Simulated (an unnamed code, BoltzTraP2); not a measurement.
## Strain and the band edges of MoSe2

Aim: how do the band edges of MoSe2 move and split under small strains?

Method: DFT PBE, scalar-relativistic, plane waves, PAW, in the unnamed code.

**Measured values to reproduce.**

“Raman Scattering with infrared excitation resonant with MoSe2 indirect band gap” (2022, arxiv:2208.02505) reports for MoSe2, 2H, by FTIR transmission, Tauc procedure (commercial single crystal, 300 K): band gap (indirect gap from Tauc analysis of absorbance) 1.16 ± 0.02 eV [Tauc extrapolation of absorbance; indirect phonon-assisted edge, differs from the PL …].

Report form: the programs' logs are mostly left out.

The database entry behind the starting cell has ideal inner coordinates that were not refined, so it need not match the best structure at ambient conditions.

## (1) The starting structure

Symmetry: P6_3/mmc, No. 194, hexagonal system. The conventional cell has a = 3.288 Å, b = 3.288 Å, c = 12.900 Å, α = 90.00°, β = 90.00°, γ = 120.00°. Nearest to Mo lie 6 Se at 2.49 Å. Nearest to Se lie 3 Mo at 2.49 Å. Farther neighbours and most contacts between anions are not listed.

## (2) The cell as tabulated

The cell keeps its given size, so that the results do not carry the functional's error in volume. The ions relax in it.

File input.yaml:

```yaml
crystal:
  lattice:
    - [3.288, 0.0, 0.0]
    - [-1.644, 2.847492, 0.0]
    - [0.0, 0.0, 12.9]
  atoms:
    - { symbol: Mo, position: [0.333333, 0.666667, 0.25] }
    - { symbol: Mo, position: [0.666667, 0.333333, 0.75] }
    - { symbol: Se, position: [0.333333, 0.666667, 0.625] }
    - { symbol: Se, position: [0.666667, 0.333333, 0.125] }
    - { symbol: Se, position: [0.333333, 0.666667, 0.875] }
    - { symbol: Se, position: [0.666667, 0.333333, 0.375] }
kpoints:
  mp_grid: { grid: [9, 9, 2] }
hamiltonian:
  xc: pbe
scf:
  occupations: { method: gaussian, width: 0.02 }
output:
  forces: true
  stress: true
  eigenvalues: true
  populations: true
relax:
  adjacent_minimum: "off"
  f_tol: 0.001
  max_steps: 60
```

The run is started by

```
$ dft run input.yaml --threads 4 --pin off --max-ram 9216MiB --backend cpu --events-out ev --progress --plain --runs-dir out
```

Wall time 10 s (4 threads of Arm Neoverse V2, shared host); peak memory 0.62 GiB; 40 s of CPU time.

Step by step:

```
step  energy less that of the first step (eV)  largest force component (eV/Å)
   1                                   0.0000                          1.1024
   2                                  -0.0052                          0.9757
   3                                  -0.1294                          0.0088
   4                                  -0.1294                          0.0089
   5                                  -0.1294                          0.0004
   6                                  -0.1294                          0.0004
```

The run keeps the 24 symmetry operations that it works with, so distortions that break them were not tested.

The atoms that moved most (Å):

```csv
atom,dx,dy,dz,length
Se5,0.000,0.000,0.060,0.060
Se3,0.000,0.000,-0.060,0.060
Se4,0.000,0.000,-0.060,0.060
Se6,0.000,0.000,0.060,0.060
```

Final coordinates:

```cif
data_structure
_symmetry_space_group_name_H-M 'P 1'
_symmetry_Int_Tables_number 1
_cell_length_a 3.2880
_cell_length_b 3.2880
_cell_length_c 12.9000
_cell_angle_alpha 90.000
_cell_angle_beta 90.000
_cell_angle_gamma 120.000
_cell_volume 120.78
loop_
_atom_site_label
_atom_site_type_symbol
_atom_site_fract_x
_atom_site_fract_y
_atom_site_fract_z
_atom_site_occupancy
Mo1 Mo 0.33333 0.66667 0.25000 1
Mo2 Mo 0.66667 0.33333 0.75000 1
Se3 Se 0.33333 0.66667 0.62033 1
Se4 Se 0.66667 0.33333 0.12033 1
Se5 Se 0.33333 0.66667 0.87967 1
Se6 Se 0.66667 0.33333 0.37967 1
```

This step gave:

* free energy: -31792.3487 eV
* pressure: 2.930 GPa
* energy per atom: -5298.7248 eV
* volume per atom: 20.13 Å³
* VBM k: 0, 0, 0
* CBM k: 0.1111, 0.2222, 0
* gap on the ground-state mesh: 0.9140 eV
* direct gap on the ground-state mesh: 1.442 eV

The relaxation ends 22 meV an atom lower, with a largest force component of 3.9e-4 eV/Å.

## (3) Effective masses

Central differences along 13 directions give the curvature at each extremum. Two step lengths are used, which the caption names.

File input.yaml:

```yaml
crystal:
  lattice:
    - [3.2880002727, 0.0, 0.0]
    - [-1.6440001364, 2.8474917638, 0.0]
    - [0.0, 0.0, 12.9]
  atoms:
    - { symbol: Mo, position: [0.3333333333, 0.6666666667, 0.25] }
    - { symbol: Mo, position: [0.6666666667, 0.3333333333, 0.75] }
    - { symbol: Se, position: [0.3333333333, 0.6666666667, 0.6203337888] }
    - { symbol: Se, position: [0.6666666667, 0.3333333333, 0.1203337888] }
    - { symbol: Se, position: [0.3333333333, 0.6666666667, 0.8796662112] }
    - { symbol: Se, position: [0.6666666667, 0.3333333333, 0.3796662112] }
kpoints:
  mp_grid: { grid: [9, 9, 2] }
hamiltonian:
  xc: pbe
scf:
  occupations: { method: gaussian, width: 0.01 }
  n_extra_bands: 12
output:
  eigenvalues: true
  eigenstates:
    kpoints:
      - [0.183662871, 0.183662871, 0.0]
      - [0.187849283, 0.181569665, 0.0]
      - [0.183662871, 0.18728841, 0.0]
      - [0.183662871, 0.183662871, 0.01642479]
      - [0.186623111, 0.184746394, 0.0]
      - [0.186623111, 0.179619107, 0.0]
      - [0.186623111, 0.182182751, 0.01161408]
      - [0.186623111, 0.182182751, -0.01161408]
      [... 204 more points cut here ...]
checkpoint:
  read: start.run
  write: ck
  compress: false
  write_wavefunctions: false
  write_every: 100000
```

Elapsed: 13 s, on 4 threads; peak memory 0.96 GiB.

Numbers from this step:

```yaml
gap: 0.8065 eV
least_direct_gap_at_the_extrema: 1.442 eV
```

Principal masses from central differences at 0.008 and 0.03 1/Å; none where several bands meet, where no mass tensor could be fitted or where the gap at the point is too small for a parabola. Band extrema:

| band | point | k1 | k2 | k3 | valleys in the zone | degeneracy | E - E_VBM (eV) | direct gap there (eV) | m1 (m_e) | m2 (m_e) | m3 (m_e) | DOS mass of one valley (m_e) | conductivity mass (m_e) | non-parabolicity (1/eV) |
| --- | --- | --- | --- | --- | --- | --- | --- | --- | --- | --- | --- | --- | --- | --- |
| conduction | Γ-K 0.55 | 0.1837 | 0.1837 | 0 | 6 | 1 | 0.8065 | 1.838 | 0.482 | 0.495 | 0.703 | 0.552 | 0.544 | - |
| conduction | K | 0.3333 | 0.3333 | 0 | 2 | 2 | 1.174 | 1.442 | - | - | - | - | - | - |
| valence | Γ | 0 | 0 | 0 | 1 | 1 | 0 | 2.487 | 0.811 | 0.811 | 1.47 | 0.988 | 0.953 | - |
| valence | K | 0.3333 | 0.3333 | 0 | 2 | 1 | -0.2678 | 1.442 | 0.641 | 0.641 | 1.26 | 0.804 | 0.767 | - |

The refined gap is 0.806 eV, 108 meV under the value on the ground-state mesh, which misses an extremum.

## (4) Strained cell: uniform, +0.5 %

Uniform scaling of the cell gives the volume potentials and the stiffness against it.

The cell differs from the one that the last finished run ended in (a 3.288 → 3.304 Å, b 3.288 → 3.304 Å, c 12.900 → 12.964 Å).

File input.yaml:

```yaml
crystal:
  lattice:
    - [3.3044402741, 0.0, 0.0]
    - [-1.652220137, 2.8617292226, 0.0]
    - [0.0, 0.0, 12.9645]
  atoms:
    - { symbol: Mo, position: [0.3333333333, 0.6666666667, 0.25] }
    - { symbol: Mo, position: [0.6666666667, 0.3333333333, 0.75] }
    - { symbol: Se, position: [0.3333333333, 0.6666666667, 0.6203337888] }
    - { symbol: Se, position: [0.6666666667, 0.3333333333, 0.1203337888] }
    - { symbol: Se, position: [0.3333333333, 0.6666666667, 0.8796662112] }
    - { symbol: Se, position: [0.6666666667, 0.3333333333, 0.3796662112] }
kpoints:
  mp_grid: { grid: [9, 9, 2] }
hamiltonian:
  xc: pbe
scf:
  occupations: { method: gaussian, width: 0.01 }
  n_extra_bands: 9
output:
  forces: true
  stress: true
  eigenvalues: true
  eigenstates:
    kpoints:
      - [-0.367325742, 0.183662871, 0.0]
      - [-0.183662871, -0.183662871, 0.0]
      - [-0.183662871, 0.367325742, 0.0]
      - [0.333333333, 0.333333333, 0.0]
      - [0.0, 0.0, 0.0]
  write_potential: true
  volumetric_format: npy
relax:
  adjacent_minimum: "off"
  f_tol: 0.002
  max_steps: 30
```

The job ended after 9.8 s (4 threads; peak memory 0.61 GiB; 37 s of CPU time).

The steps of the relaxation:

```
step  energy less that of the first step (eV)  largest force component (eV/Å)
   1                                   0.0000                          0.2174
   2                                   0.0039                          0.2888
   3                                  -0.0057                          0.0037
   4                                  -0.0057                          0.0023
   5                                  -0.0057                          0.0000
```

Relaxation step 2 was tried and not accepted.

Forces are held to the 24 operations that the run works with; a distortion that breaks them can't arise in this run.

The atoms that moved most (Å):

```
atom     dx     dy      dz  length
 Se3  0.000  0.000   0.013   0.013
 Se4  0.000  0.000   0.013   0.013
 Se6  0.000  0.000  -0.013   0.013
 Se5  0.000  0.000  -0.013   0.013
```

The relaxed structure:

```
Mo Se
1.0
     3.30444    0.00000    0.00000
    -1.65222    2.86173    0.00000
     0.00000    0.00000   12.96450
Mo Se
2 4
Direct
  0.33333 0.66667 0.25000
  0.66667 0.33333 0.75000
  0.33333 0.66667 0.62135
  0.66667 0.33333 0.12135
  0.33333 0.66667 0.87865
  0.66667 0.33333 0.37865
```

From the run's Fermi level; bands 1 to 46 are filled. Levels at the listed points:

```csv
k1,k2,k3,band 44 (eV),band 45 (eV),band 46 (eV),band 47 (eV),band 48 (eV),band 49 (eV)
-0.3673,0.1837,0,-1.942,-1.563,-1.52,0.3642,1.198,1.26
-0.1837,-0.1837,0,-1.942,-1.563,-1.52,0.3642,1.198,1.26
-0.1837,0.3673,0,-1.942,-1.563,-1.52,0.3642,1.198,1.26
0.3333,0.3333,0,-2.829,-0.9474,-0.7548,0.6454,0.6454,1.203
0,0,0,-1.518,-1.249,-0.4648,1.975,1.975,2.042
```

The pressure is 1.98 GPa.

## (5) Strained cell: uniform, -0.5 %

The opposite sign, so that central differences cancel the even orders.

The cell differs from the one that the last finished run ended in (a 3.304 → 3.272 Å, b 3.304 → 3.272 Å, c 12.964 → 12.835 Å).

Changes to input.yaml since step 4:

```diff
@@ -2,5 +2,5 @@
   lattice:
-    - [3.3044402741, 0.0, 0.0]
-    - [-1.652220137, 2.8617292226, 0.0]
-    - [0.0, 0.0, 12.9645]
+    - [3.2715602714, 0.0, 0.0]
+    - [-1.6357801357, 2.833254305, 0.0]
+    - [0.0, 0.0, 12.8355]
   atoms:
```

Run time: 8.5 s. Hardware: 4 threads; peak memory 0.6 GiB; 32 s of CPU time.

The steps of the relaxation:

```csv
step,energy less that of the first step (eV),largest force component (eV/Å)
1,0.0000,0.2276
2,0.0015,0.2497
3,-0.0059,0.0035
4,-0.0059,0.0000
```

Relaxation step 2 was tried and not accepted.

The run keeps the 24 symmetry operations that it works with, so distortions that break them were not tested.

The atoms that moved most (Å):

| atom | dx | dy | dz | length |
| --- | --- | --- | --- | --- |
| Se5 | 0.000 | 0.000 | 0.013 | 0.013 |
| Se6 | 0.000 | 0.000 | 0.013 | 0.013 |
| Se4 | 0.000 | 0.000 | -0.013 | 0.013 |
| Se3 | 0.000 | 0.000 | -0.013 | 0.013 |

Final coordinates:

```xyz
6
Lattice="3.2716 0.0000 0.0000 -1.6358 2.8333 0.0000 0.0000 0.0000 12.8355" Properties=species:S:1:pos:R:3 pbc="T T T"
Mo    0.0000    1.8888    3.2089
Mo    1.6358    0.9444    9.6266
Se    0.0000    1.8888    7.9493
Se    1.6358    0.9444    1.5315
Se    0.0000    1.8888   11.3040
Se    1.6358    0.9444    4.8862
```

From the run's Fermi level; bands 1 to 46 are filled. Levels at the listed points:

```csv
k1,k2,k3,band 44 (eV),band 45 (eV),band 46 (eV),band 47 (eV),band 48 (eV),band 49 (eV)
-0.3673,0.1837,0,-1.932,-1.533,-1.455,0.3341,1.281,1.316
-0.1837,-0.1837,0,-1.932,-1.533,-1.455,0.3341,1.281,1.316
-0.1837,0.3673,0,-1.932,-1.533,-1.455,0.3341,1.281,1.316
0.3333,0.3333,0,-2.831,-0.9242,-0.6953,0.7883,0.7883,1.126
0,0,0,-1.613,-1.187,-0.4483,2.086,2.086,2.168
```

The pressure is 3.95 GPa.

From the first step to the last the energy fell by 0.006 eV, and the largest move was 0.013 Å (Se5 and 3 other atoms alike).

## (6) Strained cell: along x, +0.5 %

A stretch along x gives the potentials and stresses for that axis.

The cell differs from the one that the last finished run ended in (a 3.272 → 3.304 Å, b 3.272 → 3.292 Å, c 12.835 → 12.900 Å).

Changes to input.yaml since step 5:

```diff
@@ -2,5 +2,5 @@
   lattice:
-    - [3.2715602714, 0.0, 0.0]
-    - [-1.6357801357, 2.833254305, 0.0]
-    - [0.0, 0.0, 12.8355]
+    - [3.3044402741, 0.0, 0.0]
+    - [-1.652220137, 2.8474917638, 0.0]
+    - [0.0, 0.0, 12.9]
   atoms:
```

It took 16 s on 4 threads; peak memory 0.7 GiB.

No atom moved by 0.005 Å in the relaxation.

From the run's Fermi level; bands 1 to 46 are filled. Levels at the listed points:

```
     k1       k2  k3  band 44 (eV)  band 45 (eV)  band 46 (eV)  band 47 (eV)  band 48 (eV)  band 49 (eV)
-0.3673   0.1837   0        -1.954        -1.547        -1.493        0.3541          1.22         1.278
-0.1837  -0.1837   0        -1.944        -1.566        -1.515        0.3505         1.221         1.261
-0.1837   0.3673   0        -1.944        -1.566        -1.515        0.3505         1.221         1.261
 0.3333   0.3333   0        -2.821       -0.9467       -0.7411        0.6769        0.6778         1.173
      0        0   0        -1.544        -1.212       -0.4535         1.984         2.012         2.058
```

## (7) Strained cell: along x, -0.5 %

The same strain reversed: the difference of the two runs gives the linear term.

The cell differs from the one that the last finished run ended in (a 3.304 → 3.272 Å, b 3.292 → 3.284 Å, γ 120.1 → 119.9°).

Changes to input.yaml since step 6:

```diff
@@ -2,4 +2,4 @@
   lattice:
-    - [3.3044402741, 0.0, 0.0]
-    - [-1.652220137, 2.8474917638, 0.0]
+    - [3.2715602714, 0.0, 0.0]
+    - [-1.6357801357, 2.8474917638, 0.0]
     - [0.0, 0.0, 12.9]
```

It took 15 s on 4 threads; peak memory 0.69 GiB; 58 s of CPU time.

Hardly anything moved in the relaxation; the energy changed by under 0.2 meV an atom.

From the run's Fermi level; bands 1 to 46 are filled. Levels at the listed points:

```csv
k1,k2,k3,band 44 (eV),band 45 (eV),band 46 (eV),band 47 (eV),band 48 (eV),band 49 (eV)
-0.3673,0.1837,0,-1.935,-1.546,-1.481,0.3481,1.261,1.294
-0.1837,-0.1837,0,-1.937,-1.527,-1.458,0.3518,1.261,1.319
-0.1837,0.3673,0,-1.937,-1.527,-1.458,0.3518,1.261,1.319
0.3333,0.3333,0,-2.827,-0.92,-0.7055,0.7589,0.76,1.161
0,0,0,-1.582,-1.223,-0.4578,2.052,2.081,2.128
```

## (8) Strained cell: along z, +0.5 %

A stretch along z gives the potentials and stresses for that axis.

The cell differs from the one that the last finished run ended in (a 3.272 → 3.288 Å, c 12.900 → 12.964 Å; other edges change by under 0.2 %).

Changes to input.yaml since step 7:

```diff
@@ -2,5 +2,5 @@
   lattice:
-    - [3.2715602714, 0.0, 0.0]
-    - [-1.6357801357, 2.8474917638, 0.0]
-    - [0.0, 0.0, 12.9]
+    - [3.2880002727, 0.0, 0.0]
+    - [-1.6440001364, 2.8474917638, 0.0]
+    - [0.0, 0.0, 12.9645]
   atoms:
```

It took 8.2 s on 4 threads; peak memory 0.61 GiB; 31 s of CPU time.

From the run's Fermi level; bands 1 to 46 are filled. Levels at the listed points:

```csv
k1,k2,k3,band 44 (eV),band 45 (eV),band 46 (eV),band 47 (eV),band 48 (eV),band 49 (eV)
-0.3673,0.1837,0,-1.935,-1.538,-1.479,0.3636,1.238,1.301
-0.1837,-0.1837,0,-1.935,-1.538,-1.479,0.3636,1.238,1.301
-0.1837,0.3673,0,-1.935,-1.538,-1.479,0.3636,1.238,1.301
0.3333,0.3333,0,-2.837,-0.9205,-0.7195,0.7267,0.7267,1.192
0,0,0,-1.555,-1.261,-0.4694,2.043,2.043,2.112
```

The relaxation ends 0.3 meV an atom lower, with a largest force component of 0.0012 eV/Å.

(Part 1 of 2 ends here.)

[Launcher and loader lines and one remark on files are left out of these logs.]

[Logs are printed without paths, hosts, clocks, repeated set-up lines and the standing remarks that a program may print on its own settings, such as how far it seeks lower states.]

[Hosts, paths, dates, database ids (printed as entryN), source tags and the programs' standing remarks are cut or masked in the printed files.]
